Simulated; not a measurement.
# Angle-resolved view of trilayer T-SnS2, part 2 of 3

Aim: the bands that angle-resolved photoemission would see on trilayer T-SnS2, and the vacuum level.

DFT, PBEsol, plane-wave PAW, default files, scalar-relativistic (the session's first sound run).

So far, gap on the k-mesh (eV): step 2 (relaxation) 1.36.

## (3) Layer-resolved bands, DOS and potential (continued)

Maxima picked by a test of local sharpness, so broad peaks and shoulders can be missing; peaks within 0.45 eV of a curve's cut are left out. Valence peaks, by row:

```
photon energy (eV)  binding energy (eV)  height (% of the maximum within 13 eV)  main shell  its share (%)
              21.2                7.045                                   15.78        S 3p          97.86
              21.2                5.895                                   10.19        S 3p          98.11
              21.2                4.295                                   35.85        S 3p          78.84
              21.2                2.645                                   58.14        S 3p          86.08
              21.2                1.895                                   47.67        S 3p          91.46
              21.2               0.5455                                     100        S 3p          98.91
                60                20.95                                   11218       Sn 4d          99.98
                60                11.35                                   85.59        S 3s          72.34
                60                7.045                                   22.41        S 3p          61.07
                60                5.895                                   15.61        S 3p          54.41
                60                4.295                                   30.19        S 3p          82.41
                60                2.645                                   51.01        S 3p          88.18
                60               0.5955                                     100        S 3p          89.04
               400                20.95                                    3257       Sn 4d           99.9
               400                 11.4                                     100        S 3s          89.48
               400                7.045                                   28.72        S 3p          48.22
               400                5.895                                   20.32        S 3p          44.18
               400                4.295                                   32.18        S 3p          78.77
               400                2.645                                   52.36        S 3p          85.66
               400                1.895                                   43.84        S 3p          89.14
               400               0.5455                                   93.23        S 3p           95.1
              1487                20.95                                    2832       Sn 4d          99.92
              1487                 11.4                                     100        S 3s          88.62
              1487                7.045                                   25.59       Sn 5s          59.55
              1487                5.895                                   17.08        S 3s          40.98
              1487                4.295                                   19.11        S 3p          52.35
              1487                2.645                                   27.64        S 3p          63.77
              1487               0.5455                                   39.49        S 3p          88.29
              8048                20.95                                   926.9       Sn 4d           99.8
              8048                 11.4                                     100        S 3s          88.05
              8048                7.045                                   44.57       Sn 5s          86.64
              8048                5.945                                   24.09       Sn 5s          67.45
              8048                4.345                                   14.21       Sn 5p          62.17
              8048                2.695                                   17.59       Sn 5p          53.79
              8048               0.6955                                   12.36        S 3p           64.2
```

The planar mean, electrostatic potential oscillates, so the rows of the table below give means over windows of 2.74 Å about each position, cut where the curve ends. Its maxima inside the range that stand out by 2 % of the span (Å: eV): 9.3: -1.14, 12.0: 5.18, 14.8: -1.08, 17.7: 5.18, 20.3: -1.14. Its minima: 8.2: -5.22, 10.4: -5.26, 13.6: -5.27, 16.0: -5.27, 19.3: -5.26, 21.5: -5.22.

From the valence-band maximum. Table of planar mean, electrostatic potential by z; means over each step:

z (Å), planar mean, electrostatic potential (eV) and a bar from the least value:
```
     1.37       6.49 ##############################
     4.11       6.48 ##############################
     6.85       2.00 #################
     9.59      -3.83 
    12.33       0.39 ############
    15.07      -3.89 
    17.81       0.42 ############
    20.55      -3.88 
    23.29       3.97 #######################
    26.03       6.49 ##############################
    28.77       6.49 ##############################
```

The intensity has structure finer than the step of the table below, so its rows give means over 1 eV, whole bins alone (the curve runs from -22.9 to 1.38 eV). Peaks (eV: height): S K-beta -0.7: 99.8; S K-beta, E along x -0.6: 90.4; S K-beta, E along y -0.6: 90.4; S K-beta, E along z -0.7: 119; S L2,3 -11.3: 97.7.

Shapes are the site's partial DOS without matrix elements, which overweights lines from ligand s bands. The intensity by emission energy less the core level's binding energy, zero at the valence-band maximum; means over each step; values in % of the unpolarised maximum:

```
emission energy less the core level's binding energy (eV)  S K-beta  S K-beta, E along x  S K-beta, E along y  S K-beta, E along z  S L2,3
                                                      -22     0.236                0.227                0.227                0.255  0.0204
                                                      -21     0.916                0.906                0.906                0.937   0.743
                                                      -20     0.277                0.278                0.278                0.275  0.0234
                                                      -19     0.171                0.168                0.168                0.179  0.0202
                                                      -18     0.175                0.170                0.170                0.185  0.0260
                                                      -17     0.198                0.191                0.191                0.213  0.0376
                                                      -16     0.240                0.227                0.227                0.267  0.0618
                                                      -15     0.332                0.294                0.294                0.410   0.137
                                                      -14     0.860                0.588                0.588                 1.40    5.38
                                                      -13      1.58                 1.23                 1.23                 2.27    14.7
                                                      -12      1.56                 1.30                 1.30                 2.08    41.3
                                                      -11      1.12                 1.03                 1.03                 1.30    35.0
                                                      -10     0.892                0.916                0.916                0.844   0.367
                                                       -9      1.34                 1.46                 1.46                 1.10   0.134
                                                       -8      3.66                 4.50                 4.50                 1.99   0.139
                                                       -7      13.5                 17.1                 17.1                 6.13    3.38
                                                       -6      13.5                 12.0                 12.0                 16.4    5.27
                                                       -5      20.6                 20.6                 20.6                 20.6    3.25
                                                       -4      37.1                 39.9                 39.9                 31.6    2.30
                                                       -3      54.2                 55.2                 55.2                 52.1    2.34
                                                       -2      62.7                 61.9                 61.9                 64.2    1.81
                                                       -1      89.4                 80.7                 80.7                  107    1.12
                                                        0      49.6                 42.7                 42.7                 63.6   0.350
```

Sums over each group's atoms; left-over states aren't shared out by site. Site centres, by row:

```
       group  element  shell  occupied states  centre of occupied part (eV)  centre up to the window's top (eV)
     layer 1        S     3s            1.783                        -10.76                              -10.04
     layer 1        S     3p            4.525                         -2.37                              -1.726
     layer 2       Sn     5s            1.225                        -7.894                              -4.168
     layer 2       Sn     5p            2.015                        -5.968                              -3.217
     layer 2       Sn     4d            9.998                        -20.86                              -20.85
     layer 3        S     3s            1.786                        -10.77                              -10.03
     layer 3        S     3p            4.517                        -2.496                              -1.855
      middle       Sn     5s             1.23                        -7.874                              -4.197
      middle       Sn     5p            2.024                        -5.978                              -3.207
      middle       Sn     4d            9.997                        -20.86                              -20.86
other layers        S     3s            7.139                        -10.78                              -10.04
other layers        S     3p            18.07                        -2.471                              -1.823
other layers       Sn     5s            1.225                        -7.894                              -4.168
other layers       Sn     5p            2.015                        -5.968                              -3.217
other layers       Sn     4d            9.998                        -20.86                              -20.85
```

Recipe: projected DOS times atomic cross section and asymmetry factor (unpolarised light, 45° from the beam), occupied states only, Fermi edge at 300 K, a Lorentzian width of 0.05 eV growing by 0 eV per eV of binding energy, and a resolution of 0.35 eV. Each atom is damped by exp[−depth/(λ cos θ)], θ = 0° from the normal, λ from the universal curve. Curves are cut 10 eV under the photon energy, above any shell that the free atom's threshold puts out of reach, or at the lower edge of the window: 10.3 eV at 21.2 eV, 22.9 eV at 60 eV, 22.9 eV at 400 eV, 22.9 eV at 1486.7 eV and 22.9 eV at 8047.8 eV. Matrix elements of the solid and inelastic losses aren't modelled, nor non-dipole terms, which matter above 3 keV.

How the area divides among the shells (%):

```
shell  21.2 eV  60 eV  400 eV  1486.7 eV  8047.8 eV
 S 3s      0.0    1.4     6.1        7.2       17.0
 S 3p     91.6    3.9    11.6        5.5        3.1
Sn 5s      0.1    0.1     0.8        1.6        9.3
Sn 5p      8.3    0.1     0.8        1.6        5.6
Sn 4d      0.0   94.4    80.7       84.1       65.0
```

Regions along c: top from 19.7 to 25.9 Å, middle from 12.6 to 17.0 Å.

States with weight above 0.08 nearest the zero at K of the zone, within the window kept, -7.3 to 5.2 eV (levels that the program groups as degenerate share a row):

```
E (eV)  weight, total  weight, top  weight, middle
 -3.84           1.00         0.12            0.52
 -3.72           2.00         0.44            0.78
 -3.58           1.00         0.28            0.00
 -3.36           1.00         0.16            0.42
 -1.59           2.00         0.34            0.76
 -0.98           2.00         0.57            0.07
 -0.42           2.00         0.30            0.81
  1.81           1.00         0.14            0.43
  2.37           1.00         0.30            0.01
  2.94           1.00         0.18            0.43
```

States with weight above 0.08 nearest the zero at Γ of the zone, within the window kept, -7.3 to 5.2 eV (levels that the program groups as degenerate share a row):

```
E (eV)  weight, total  weight, top  weight, middle
 -1.96           1.00         0.17            0.32
 -1.11           1.00         0.28            0.07
 -0.90           2.00         0.11            1.29
 -0.82           2.00         0.44            0.10
 -0.75           2.00         0.44            0.58
 -0.50           2.00         0.39            1.04
 -0.38           2.00         0.60            0.05
 -0.32           2.00         0.32            0.76
 -0.21           1.00         0.17            0.36
  1.92           1.00         0.21            0.34
```

States with weight above 0.08 nearest the zero at M of the zone, within the window kept, -7.3 to 5.2 eV (levels that the program groups as degenerate share a row):

```
E (eV)  weight, total  weight, top  weight, middle
 -1.99           1.00         0.21            0.34
 -1.23           1.00         0.14            0.38
 -0.83           1.00         0.14            0.50
 -0.83           1.00         0.29            0.05
 -0.80           1.00         0.20            0.34
 -0.57           1.00         0.27            0.01
 -0.37           1.00         0.14            0.43
  1.30           1.00         0.32            0.04
  1.34           1.00         0.18            0.41
  1.58           1.00         0.17            0.48
```

The largest force component on a free atom is 0.077 eV/Å. The relaxation held a dispersion term that this run leaves out, so the two needn't agree; the term doesn't enter the levels.

## (4) With spin–orbit coupling

This step: DFT, PBEsol, plane-wave PAW, default files, with spin-orbit coupling.

Spin–orbit coupling splits and shifts levels of heavy atoms, so the bands are solved again with spinors.

The input, input.yaml:

```yaml
crystal:
  lattice:
    - [3.6389999998, 0.0, 0.0]
    - [-1.8194999999, 3.1514664442, 0.0]
    - [0.0, 0.0, 29.67]
  atoms:
    - { symbol: S, position: [0.3333333333, 0.6666666667, 0.7367911887] }
    - { symbol: Sn, position: [0.0, 0.0, 0.6872045169] }
    - { symbol: S, position: [0.6666666667, 0.3333333333, 0.6376525056] }
    - { symbol: S, position: [0.3333333333, 0.6666666667, 0.5494907503] }
    - { symbol: Sn, position: [0.0, 0.0, 0.5] }
    - { symbol: S, position: [0.6666666667, 0.3333333333, 0.4505092497] }
    - { symbol: S, position: [0.3333333333, 0.6666666667, 0.3623474944] }
    - { symbol: Sn, position: [0.0, 0.0, 0.3127954831] }
    - { symbol: S, position: [0.6666666667, 0.3333333333, 0.2632088113] }
kpoints:
  mp_grid: { grid: [12, 12, 1] }
  band_path:
    path:
      - [0.3333333333333, 0.3333333333333, 0.0]
      - [0.0, 0.0, 0.0]
      - [0.5, 0.0, 0.0]
      - [0.3333333333333, 0.3333333333333, 0.0]
    npoints: 20
scf:
  occupations: { method: fermi_dirac, width: 0.02 }
  n_extra_bands: 24
hamiltonian:
  xc: pbesol
  pseudopotentials: { kind: paw_fr }
output:
  forces: true
  write_potential: true
  volumetric_format: []
  fatbands: true
magnetization:
  noncollinear: true
  spin_orbit: true
```

Launch:

```
> dft run input.yaml --threads 4 --pin off --max-ram 10240MiB --backend cpu --events-out ev --progress --plain --runs-dir out
```

Run time: 4.5 min. Hardware: 4 threads of Arm Neoverse V2, shared host; peak memory 3.1 GiB.

This step gave:

```yaml
free_energy: -23168.6974 eV
fermi_energy: 1.984 eV
gap_on_the_k_mesh: 1.303 eV
gap_on_the_path: 1.284 eV
least_direct_gap_on_the_path: 1.656 eV
valence_top_on_path: 0.009 eV
ionisation_potential_upper_face: 6.484 eV
upper_vacuum_level_less_the_lowest_empty_level_kohn_sham_affinity: 5.181 eV
ionisation_potential_lower_face: 6.484 eV
```

The electronic bands at the labelled points (eV, zero at the valence-band maximum; v1 is the highest filled band, c1 the lowest empty one):

```
  point     v4     v3     v2     v1    c1    c2    c3    c4
      K  -0.43  -0.43  -0.42  -0.42  1.81  1.81  2.38  2.38
halfway  -0.27  -0.27  -0.14  -0.14  2.59  2.59  2.64  2.64
      Γ  -0.30  -0.30  -0.20  -0.20  1.92  1.92  2.45  2.45
halfway  -0.23  -0.23  -0.18  -0.18  1.97  1.97  2.33  2.33
      M  -0.57  -0.57  -0.37  -0.37  1.30  1.30  1.34  1.34
halfway  -0.58  -0.58  -0.41  -0.41  1.95  1.95  2.11  2.11
      K  -0.43  -0.43  -0.42  -0.42  1.81  1.81  2.38  2.38
```

Side by side:

```
                                                                quantity  this run  base run  difference
                                   ionisation potential, upper face (eV)    6.4839    6.4875    -0.00360
upper vacuum level less the lowest empty level (Kohn–Sham affinity) (eV)    5.1808    5.1867    -0.00590
                                                  gap on the k-mesh (eV)    1.3031    1.3008     0.00225
```

On this path the gap is indirect, 1.28 eV, with the valence top between K and Γ and the conduction bottom between Γ and M. The least direct gap is 1.66 eV.

[end of part 2 of 3]

[Logs are printed without paths, hosts, clocks, repeated set-up lines and the standing remarks that a program may print on its own settings, such as how far it seeks lower states.]

[Hosts, paths, dates, database ids (printed as entryN), source tags and the programs' standing remarks are cut or masked in the printed files.]

[Maps of the electrostatic potential energy from the program leave out the sawtooth potential of an applied field or a dipole correction, so their vacuum need not be flat; work functions include it.]
